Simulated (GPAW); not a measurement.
# LiCl (Fm-3m): dielectric function

What do local fields and a kernel do to the response of LiCl (Fm-3m)?

Main program and level: GPAW 26.7.0; LDA and many-body steps on it, plane waves.

The database entry behind the starting cell differs from later determinations by our own check (0.1 to 0.3 % short, probably kX units), so it need not match the best structure at ambient conditions.

## (1) The starting structure

Symmetry: Fm-3m, No. 225, cubic system. The conventional cell has a = 5.130 Å, b = 5.130 Å, c = 5.130 Å, α = 90.00°, β = 90.00°, γ = 90.00°. Nearest to Li lie 6 Cl at 2.56 Å. Nearest to Cl lie 6 Li at 2.56 Å. Farther neighbours and most contacts between anions are not listed.

Coordinates:

```
Li Cl
1.0
     0.00000    2.56477    2.56477
     2.56477    0.00000    2.56477
     2.56477    2.56477    0.00000
Li Cl
1 1
Direct
  0.00000 0.00000 0.00000
  0.50000 0.50000 0.50000
```

The cell and positions come from the Crystallography Open Database and are kept as given unless a step says otherwise.

## (2) Empty states on the mesh, 8×8×8 mesh, 44 bands

This step: GPAW 26.7.0; DFT, LDA, plane waves, PAW.

The sums over transitions need many empty states on a uniform mesh; this step solves for them.

The input, run.py:

```python
import json
import numpy as np
from gpaw.mpi import world
from gpaw import GPAW

calc = GPAW('gs.gpw').fixed_density(kpts={'size': (8, 8, 8), 'gamma': True},
    nbands=51,
    convergence={'bands': 44},
    txt='nscf.txt')
calc.write('full.gpw', mode='all')
res = {}
kpts = calc.get_ibz_k_points()
res['kpts'] = kpts
res['eigenvalues'] = [calc.get_eigenvalues(kpt=k) for k in range(len(kpts))]
res['n_electrons'] = calc.get_number_of_electrons()

if world.rank == 0:
    with open('result.json', 'w') as f:
        json.dump(res, f, default=lambda x: x.tolist())
```

The run is started by

```console
$ mpirun -n 4 gpaw python run.py
```

Numbers of over 12 decimals in the logs are rounded to 6 here.

Output:

```text
Diagonalizing LCAO Hamiltonian
Converting LCAO to pw mode
convergence criteria:
- Maximum integral of absolute [eigenst]ate change: 4e-08 eV^2 / valence electron
maximum number of iterations: 100

SCF iterations
|iter     |     time |      energy | eigst |  dens |
|iter:   1|  |             | +4.32 |       |
|iter:   2|  |             | +3.05 |       |
|iter:   3|  |             | +1.96 |       |
[...]
|iter:  11|  |             | -6.73 |       |
|iter:  12|  |             | -7.22 |       |
|iter:  13|  |             | -7.75c|       |
SCF steps: 13
  __  _  _
 | _ |_)|_||  |
 |__||  | ||/\| - 26.7.0

Input parameters:
  mode=PW(ecut=600.0),
  convergence={'bands': 44},
  gpts=array([21, 21, 21]),
  kpts=MonkhorstPack(size=(8, 8, 8), gamma=True),
  maxiter=100,
  nbands=51,
  occupations=Occupations(name='fermi-dirac', width=0.001, fixmagmom=False),
  parallel={},
  xc=XC(name='LDA')
# Writing to full.gpw (mode='all')
  [... matrices ...]

timing:  # [seconds]
  Total: 0.033  # ━━━━━━━━━━━━━━━━━━━━━━━━━━━━━━━━━━━━━━━━━━━━━━━━━━━━━━━━━━━
```

The job ended after 12 s (4 MPI ranks of Arm Neoverse V2, shared host; peak memory 0.65 GiB; 49 s of CPU time).

Numbers from this step:

| Item | Value |
| --- | --- |
| gap | 5.986 eV |
| k of the valence top | 0, 0, 0 |
| k of the conduction bottom | 0, 0, 0 |
| least direct gap | 5.986 eV |
| k points computed | 29 |
| lowest point of the top converged band, above the valence top | 57.2428 eV |

On this mesh the gap is 5.986 eV.

## (3) RPA response

The response function is computed on a frequency grid, with local fields up to the given cutoff.

This step: linear response, RPA, on LDA, plane waves, PAW.

The input, run.py:

```python
import json
import numpy as np
from gpaw.mpi import world
from gpaw.response.df import DielectricFunction

df = DielectricFunction('full.gpw',
    ecut=50,
    nbands=44,
    eta=0.2,
    frequencies={'type': 'nonlinear', 'domega0': 0.05, 'omega2': 10.0},
    intraband=False,
    txt='df.txt')
res = {'optical': {}, 'eels': []}
for d in 'x':
    y0, y = df.get_dielectric_function(direction=d, xc='RPA', filename=None)
    res['optical'][d] = [y0.real, y0.imag, y.real, y.imag]
res['w'] = df.get_frequencies()
for q_c in [[0.125, 0, 0], [0.25, 0, 0], [0.5, 0, 0], [0.75, 0, 0], [1.25, 0, 0]]:
    res['eels'].append(df.get_eels_spectrum(q_c=q_c, xc='RPA', filename=None))

if world.rank == 0:
    with open('result.json', 'w') as f:
        json.dump(res, f, default=lambda x: x.tolist())
```

The run is started by

```console
$ mpirun -n 4 gpaw python run.py
```

Output:

```text
Using integrator: PointIntegrator
NonLinearFrequencyDescriptor(from 0.000 to 76.484 eV, 368 points)
Nonperiodic BCs:  [False False False]
Using integrator: PointIntegrator
NonLinearFrequencyDescriptor(from 0.000 to 76.484 eV, 368 points)
Nonperiodic BCs:  [False False False]

Calculating chi0 body with:
    Ground state adapter containing:
    Number of spins: 1
    Number of kpoints: 512
    Number of irreducible kpoints: 29
    Number of completely occupied states: 4
    Number of partially occupied states: 4
    Occupied states memory: 0.565247 M / cpu

    Linear response parametrization:
    q_c: [0.0, 0.0, 0.0]
    Number of frequency points: 368
    Planewave cutoff: 50.0
    Number of bands: 44
    Number of planewaves: 27
    Broadening (eta): 0.2
    comm.size: 4
    kncomm.size: 4
    blockcomm.size: 1

    Memory estimate of potentially large arrays:
        chi0_wGG: 4.093505859375 M / cpu
Integrating chi0 body.

Symmetries of q_c:
    Direct symmetries (Uq -> q): 48
    Indirect symmetries (TUq -> q): 0
In total 48 allowed symmetries.

  [... matrices ...]
29 groups of equivalent kpoints. 94.3359375% reduction.

Integral kind: spectral function

Calculating chi0 optical extensions with:
    Ground state adapter containing:
    Number of spins: 1
    Number of kpoints: 512
    Number of irreducible kpoints: 29
    Number of completely occupied states: 4
    Number of partially occupied states: 4
    Occupied states memory: 0.565247 M / cpu

    Linear response parametrization:
    Number of frequency points: 368
    Planewave cutoff: 50.0
    Number of bands: 44
    Number of planewaves: 27
    Broadening (eta): 0.2
Integrating chi0 head and wings.

Symmetries of q_c:
    Direct symmetries (Uq -> q): 48
    Indirect symmetries (TUq -> q): 0
In total 48 allowed symmetries.

  [... matrices ...]
29 groups of equivalent kpoints. 94.3359375% reduction.

Integral kind: spectral function wings

Calculating chi0 body with:
    Ground state adapter containing:
    Number of spins: 1
    Number of kpoints: 512
    Number of irreducible kpoints: 29
    Number of completely occupied states: 4
    Number of partially occupied states: 4
    Occupied states memory: 0.565247 M / cpu

    Linear response parametrization:
    q_c: [0.125, 0.0, 0.0]
    Number of frequency points: 368
    Planewave cutoff: 50.0
    Number of bands: 44
    Number of planewaves: 24
    Broadening (eta): 0.2
    comm.size: 4
    kncomm.size: 4
    blockcomm.size: 1

    Memory estimate of potentially large arrays:
        chi0_wGG: 3.234375 M / cpu
Integrating chi0 body.

Symmetries of q_c:
    Direct symmetries (Uq -> q): 6
    Indirect symmetries (TUq -> q): 0
In total 6 allowed symmetries.

  [... matrices ...]
120 groups of equivalent kpoints. 76.5625% reduction.

Integral kind: spectral function

[... 4 further calls ...]
```

Wall time 8.9 s (4 MPI ranks); peak memory 0.8 GiB; 35 s of CPU time.

Numbers from this step:

| Property | Result |
| --- | --- |
| ε at zero frequency | 2.862 |
| the same without local fields | 3.362 |

The static value is 2.86.

The ε₂ has structure finer than the step of the table below, so its rows give means over 2 eV, whole bins alone (the curve runs from 0 to 39.8 eV). Peaks (eV: height): xx, no local fields 8.6: 5.99, 9.8: 7.01; xx, local fields 7.8: 3.96, 8.6: 4.26, 12.4: 3.37, 21.2: 0.965.

RPA, broadening 0.2 eV. ε₂ against photon energy; means over each step:

```
photon energy (eV)  xx, no local fields  xx, local fields
                 2               0.0253            0.0192
                 4               0.0801            0.0624
                 6                0.944             0.825
                 8                 4.53              3.53
                10                 5.95              3.22
                12                 3.39              2.96
                14                 1.04              1.46
                16                0.762             0.698
                18                0.700             0.595
                20                0.613             0.625
                22                0.206             0.557
                24                0.160             0.263
                26               0.0983             0.301
                28               0.0590             0.241
                30               0.0387             0.240
                32               0.0228             0.156
                34               0.0272             0.123
                36               0.0226            0.0759
                38               0.0190            0.0475
```

The loss function, xx has structure finer than the step of the table below, so its rows give means over 2 eV, whole bins alone (the curve runs from 0 to 39.8 eV). Peaks (eV: height): 16.6: 1.79, 18.6: 1.29, 21.8: 1.73.

Optical limit, local fields. The loss function, xx by energy loss; means over each step:

| energy loss (eV) | loss function, xx |
| --- | --- |
| 2 | 0.00217 |
| 4 | 0.00549 |
| 6 | 0.0303 |
| 8 | 0.152 |
| 10 | 0.260 |
| 12 | 0.317 |
| 14 | 0.675 |
| 16 | 1.37 |
| 18 | 1.16 |
| 20 | 0.794 |
| 22 | 1.39 |
| 24 | 0.891 |
| 26 | 0.667 |
| 28 | 0.572 |
| 30 | 0.513 |
| 32 | 0.386 |
| 34 | 0.268 |
| 36 | 0.157 |
| 38 | 0.0903 |

The -Im 1/eps(q) has structure finer than the step of the table below, so its rows give means over 2 eV, whole bins alone (the curve runs from 0 to 39.8 eV). Peaks (eV: height): q = 0.265 1/A 16.0: 1.37, 22.0: 1.76; q = 0.530 1/A 15.8: 1.22, 21.6: 1.65; q = 1.061 1/A 15.4: 0.716, 24.0: 0.984, 27.0: 1.03, 30.4: 0.881; q = 1.591 1/A 15.8: 0.327, 30.6: 0.950; q = 2.652 1/A 10.8: 0.108, 31.0: 0.375.

RPA, local fields; q along the first reciprocal vector. -Im 1/eps(q) against energy loss; means over each step:

| energy loss (eV) | q = 0.265 1/A | q = 0.530 1/A | q = 1.061 1/A | q = 1.591 1/A | q = 2.652 1/A |
| --- | --- | --- | --- | --- | --- |
| 2 | 0.00205 | 0.00175 | 0.00113 | 7.4e-4 | 4.0e-4 |
| 4 | 0.00504 | 0.00417 | 0.00257 | 0.00171 | 9.8e-4 |
| 6 | 0.0212 | 0.0114 | 0.00528 | 0.00403 | 0.00270 |
| 8 | 0.143 | 0.104 | 0.0260 | 0.0270 | 0.0323 |
| 10 | 0.232 | 0.179 | 0.106 | 0.0840 | 0.0873 |
| 12 | 0.319 | 0.314 | 0.236 | 0.174 | 0.0987 |
| 14 | 0.646 | 0.665 | 0.563 | 0.257 | 0.0612 |
| 16 | 1.29 | 1.09 | 0.592 | 0.271 | 0.0658 |
| 18 | 1.11 | 0.862 | 0.362 | 0.201 | 0.0795 |
| 20 | 0.805 | 0.772 | 0.593 | 0.273 | 0.0945 |
| 22 | 1.43 | 1.35 | 0.924 | 0.477 | 0.0996 |
| 24 | 0.942 | 1.02 | 0.938 | 0.588 | 0.137 |
| 26 | 0.726 | 0.782 | 0.895 | 0.656 | 0.175 |
| 28 | 0.626 | 0.696 | 0.855 | 0.680 | 0.220 |
| 30 | 0.531 | 0.580 | 0.740 | 0.833 | 0.285 |
| 32 | 0.354 | 0.393 | 0.551 | 0.678 | 0.343 |
| 34 | 0.207 | 0.192 | 0.276 | 0.473 | 0.291 |
| 36 | 0.123 | 0.126 | 0.193 | 0.374 | 0.302 |
| 38 | 0.0732 | 0.0854 | 0.132 | 0.250 | 0.265 |

## (4) ALDA response

This step: linear response, ALDA, on LDA, plane waves, PAW.

Changes to run.py since step 3:

```diff
@@ -14,7 +14,7 @@
 for d in 'x':
-    y0, y = df.get_dielectric_function(direction=d, xc='RPA', filename=None)
+    y0, y = df.get_dielectric_function(direction=d, xc='ALDA', filename=None)
     res['optical'][d] = [y0.real, y0.imag, y.real, y.imag]
 res['w'] = df.get_frequencies()
-for q_c in [[0.125, 0, 0], [0.25, 0, 0], [0.5, 0, 0], [0.75, 0, 0], [1.25, 0, 0]]:
-    res['eels'].append(df.get_eels_spectrum(q_c=q_c, xc='RPA', filename=None))
+for q_c in [[0.5, 0, 0]]:
+    res['eels'].append(df.get_eels_spectrum(q_c=q_c, xc='ALDA', filename=None))
```

The run is started by

```console
$ mpirun -n 4 gpaw python run.py
```

Output:

```text
Using integrator: PointIntegrator
NonLinearFrequencyDescriptor(from 0.000 to 76.484 eV, 368 points)
Nonperiodic BCs:  [False False False]
Using integrator: PointIntegrator
NonLinearFrequencyDescriptor(from 0.000 to 76.484 eV, 368 points)
Nonperiodic BCs:  [False False False]

Calculating chi0 body with:
    Ground state adapter containing:
    Number of spins: 1
    Number of kpoints: 512
    Number of irreducible kpoints: 29
    Number of completely occupied states: 4
    Number of partially occupied states: 4
    Occupied states memory: 0.565247 M / cpu

    Linear response parametrization:
    q_c: [0.0, 0.0, 0.0]
    Number of frequency points: 368
    Planewave cutoff: 50.0
    Number of bands: 44
    Number of planewaves: 27
    Broadening (eta): 0.2
    comm.size: 4
    kncomm.size: 4
    blockcomm.size: 1

    Memory estimate of potentially large arrays:
        chi0_wGG: 4.093505859375 M / cpu
Integrating chi0 body.

Symmetries of q_c:
    Direct symmetries (Uq -> q): 48
    Indirect symmetries (TUq -> q): 0
In total 48 allowed symmetries.

  [... matrices ...]
29 groups of equivalent kpoints. 94.3359375% reduction.

Integral kind: spectral function

Calculating chi0 optical extensions with:
    Ground state adapter containing:
    Number of spins: 1
    Number of kpoints: 512
    Number of irreducible kpoints: 29
    Number of completely occupied states: 4
    Number of partially occupied states: 4
    Occupied states memory: 0.565247 M / cpu

    Linear response parametrization:
    Number of frequency points: 368
    Planewave cutoff: 50.0
    Number of bands: 44
    Number of planewaves: 27
    Broadening (eta): 0.2
Integrating chi0 head and wings.

Symmetries of q_c:
    Direct symmetries (Uq -> q): 48
    Indirect symmetries (TUq -> q): 0
[...]
(0,0)   1.00000000  1.00000000  yes
      (1,-1)  0.00000000  0.00000000  yes
      (1,0)   0.00000000  0.00000000  yes
[...]
In total: 1.000000 of the surface norm square is covered on average
      In total: 1.000000 of the surface norm square could be covered on average

    RSHE of atom 1
      (l,m)   max weight  avg weight  included
[...]
In total: 1.000000 of the surface norm square is covered on average
      In total: 1.000000 of the surface norm square could be covered on average

  [... matrices ...]

Calculating chi0 body with:
    Ground state adapter containing:
    Number of spins: 1
    Number of kpoints: 512
    Number of irreducible kpoints: 29
    Number of completely occupied states: 4
    Number of partially occupied states: 4
    Occupied states memory: 0.565247 M / cpu

    Linear response parametrization:
    q_c: [0.5, 0.0, 0.0]
    Number of frequency points: 368
    Planewave cutoff: 50.0
    Number of bands: 44
    Number of planewaves: 22
    Broadening (eta): 0.2
    comm.size: 4
    kncomm.size: 4
    blockcomm.size: 1

    Memory estimate of potentially large arrays:
        chi0_wGG: 2.7177734375 M / cpu
Integrating chi0 body.

Symmetries of q_c:
    Direct symmetries (Uq -> q): 12
    Indirect symmetries (TUq -> q): 0
In total 12 allowed symmetries.

  [... matrices ...]
65 groups of equivalent kpoints. 87.3046875% reduction.

Integral kind: spectral function

Calculating ALDA kernel
Calculating f(G)
    Calculating PAW corrections

    RSHE of atom 0
      (l,m)   max weight  avg weight  included
[...]
In total: 1.000000 of the surface norm square is covered on average
      In total: 1.000000 of the surface norm square could be covered on average

    RSHE of atom 1
      (l,m)   max weight  avg weight  included
[...]
(4,1)   0.00000000  0.00000000  yes
      (4,2)   0.00000000  0.00000000  yes
[... further lines of this kind ...]
      In total: 1.000000 of the surface norm square is covered on average
      In total: 1.000000 of the surface norm square could be covered on average
```

It took 4.2 s on 4 MPI ranks; peak memory 0.76 GiB; 16 s of CPU time.

This step gave:

```
ε at zero frequency           : 3.006
the same without local fields : 3.362
```

The static value is 3.01.

## (5) RPA response, local-field cutoff (8×8×8 mesh, 44 bands, screening to 5 eV, broadening 0.2 eV)

This step: linear response, RPA, on LDA, plane waves, PAW.

Changes to run.py since step 4:

```diff
@@ -6,3 +6,3 @@
 df = DielectricFunction('full.gpw',
-    ecut=50,
+    ecut=5,
     nbands=44,
@@ -14,3 +14,3 @@
 for d in 'x':
-    y0, y = df.get_dielectric_function(direction=d, xc='ALDA', filename=None)
+    y0, y = df.get_dielectric_function(direction=d, xc='RPA', filename=None)
     res['optical'][d] = [y0.real, y0.imag, y.real, y.imag]
@@ -18,3 +18,3 @@
 for q_c in [[0.5, 0, 0]]:
-    res['eels'].append(df.get_eels_spectrum(q_c=q_c, xc='ALDA', filename=None))
+    res['eels'].append(df.get_eels_spectrum(q_c=q_c, xc='RPA', filename=None))
```

The run is started by

```console
$ mpirun -n 4 gpaw python run.py
```

Output:

```text
Using integrator: PointIntegrator
NonLinearFrequencyDescriptor(from 0.000 to 76.484 eV, 368 points)
Nonperiodic BCs:  [False False False]
Using integrator: PointIntegrator
NonLinearFrequencyDescriptor(from 0.000 to 76.484 eV, 368 points)
Nonperiodic BCs:  [False False False]

Calculating chi0 body with:
    Ground state adapter containing:
    Number of spins: 1
    Number of kpoints: 512
    Number of irreducible kpoints: 29
    Number of completely occupied states: 4
    Number of partially occupied states: 4
    Occupied states memory: 0.565247 M / cpu

    Linear response parametrization:
    q_c: [0.0, 0.0, 0.0]
    Number of frequency points: 368
    Planewave cutoff: 5.0
    Number of bands: 44
    Number of planewaves: 1
    Broadening (eta): 0.2
    comm.size: 4
    kncomm.size: 4
    blockcomm.size: 1

    Memory estimate of potentially large arrays:
        chi0_wGG: 0.005615234375 M / cpu
Integrating chi0 body.

Symmetries of q_c:
    Direct symmetries (Uq -> q): 48
    Indirect symmetries (TUq -> q): 0
In total 48 allowed symmetries.

  [... matrices ...]
29 groups of equivalent kpoints. 94.3359375% reduction.

Integral kind: spectral function

Calculating chi0 optical extensions with:
    Ground state adapter containing:
    Number of spins: 1
    Number of kpoints: 512
    Number of irreducible kpoints: 29
    Number of completely occupied states: 4
    Number of partially occupied states: 4
    Occupied states memory: 0.565247 M / cpu

    Linear response parametrization:
    Number of frequency points: 368
    Planewave cutoff: 5.0
    Number of bands: 44
    Number of planewaves: 1
    Broadening (eta): 0.2
Integrating chi0 head and wings.

Symmetries of q_c:
    Direct symmetries (Uq -> q): 48
    Indirect symmetries (TUq -> q): 0
In total 48 allowed symmetries.

  [... matrices ...]
29 groups of equivalent kpoints. 94.3359375% reduction.

Integral kind: spectral function wings

Calculating chi0 body with:
    Ground state adapter containing:
    Number of spins: 1
    Number of kpoints: 512
    Number of irreducible kpoints: 29
    Number of completely occupied states: 4
    Number of partially occupied states: 4
    Occupied states memory: 0.565247 M / cpu

    Linear response parametrization:
    q_c: [0.5, 0.0, 0.0]
    Number of frequency points: 368
    Planewave cutoff: 5.0
    Number of bands: 44
    Number of planewaves: 2
    Broadening (eta): 0.2
    comm.size: 4
    kncomm.size: 4
    blockcomm.size: 1

    Memory estimate of potentially large arrays:
        chi0_wGG: 0.0224609375 M / cpu
Integrating chi0 body.

Symmetries of q_c:
    Direct symmetries (Uq -> q): 12
    Indirect symmetries (TUq -> q): 0
In total 12 allowed symmetries.

  [... matrices ...]
65 groups of equivalent kpoints. 87.3046875% reduction.

Integral kind: spectral function
```

Run time: 3.8 s. Hardware: 4 MPI ranks; peak memory 0.59 GiB; 15 s of CPU time.

This step gave:

```
ε at zero frequency           : 3.362
the same without local fields : 3.362
```

The static value is 3.36.

## (6) RPA response, fewer bands (8×8×8 mesh, 6 bands, screening to 50 eV, broadening 0.2 eV)

Changes to run.py since step 5:

```diff
@@ -6,4 +6,4 @@
 df = DielectricFunction('full.gpw',
-    ecut=5,
-    nbands=44,
+    ecut=50,
+    nbands=6,
     eta=0.2,
@@ -17,3 +17,3 @@
 res['w'] = df.get_frequencies()
-for q_c in [[0.5, 0, 0]]:
+for q_c in []:
     res['eels'].append(df.get_eels_spectrum(q_c=q_c, xc='RPA', filename=None))
```

The run is started by

```console
$ mpirun -n 4 gpaw python run.py
```

Output:

```text
Using integrator: PointIntegrator
NonLinearFrequencyDescriptor(from 0.000 to 25.076 eV, 247 points)
Nonperiodic BCs:  [False False False]
Using integrator: PointIntegrator
NonLinearFrequencyDescriptor(from 0.000 to 25.076 eV, 247 points)
Nonperiodic BCs:  [False False False]

Calculating chi0 body with:
    Ground state adapter containing:
    Number of spins: 1
    Number of kpoints: 512
    Number of irreducible kpoints: 29
    Number of completely occupied states: 4
    Number of partially occupied states: 4
    Occupied states memory: 0.565247 M / cpu

[...]
Ground state adapter containing:
    Number of spins: 1
    Number of kpoints: 512
    Number of irreducible kpoints: 29
    Number of completely occupied states: 4
    Number of partially occupied states: 4
    Occupied states memory: 0.565247 M / cpu

    Linear response parametrization:
    Number of frequency points: 247
    Planewave cutoff: 50.0
    Number of bands: 6
    Number of planewaves: 27
    Broadening (eta): 0.2
Integrating chi0 head and wings.

Symmetries of q_c:
    Direct symmetries (Uq -> q): 48
    Indirect symmetries (TUq -> q): 0
In total 48 allowed symmetries.

  [... matrices ...]
29 groups of equivalent kpoints. 94.3359375% reduction.

Integral kind: spectral function wings
```

It took 2.6 s on 4 MPI ranks; peak memory 0.6 GiB; 10 s of CPU time.

This step gave:

* ε at zero frequency: 2.488
* the same without local fields: 2.632

(Part 1 of 2 ends here.)

[Paths, hosts, dates, memory and timing lines, banners, echoed tables and standing remarks are left out of the program output.]

[Logs are printed without paths, hosts, clocks, repeated set-up lines and the standing remarks that a program may print on its own settings, such as how far it seeks lower states.]

[Runs of the session that timed out or met a known fault of the program may be left out.]

[Hosts, paths, dates, database ids (printed as entryN), source tags and the programs' standing remarks are cut or masked in the printed files.]
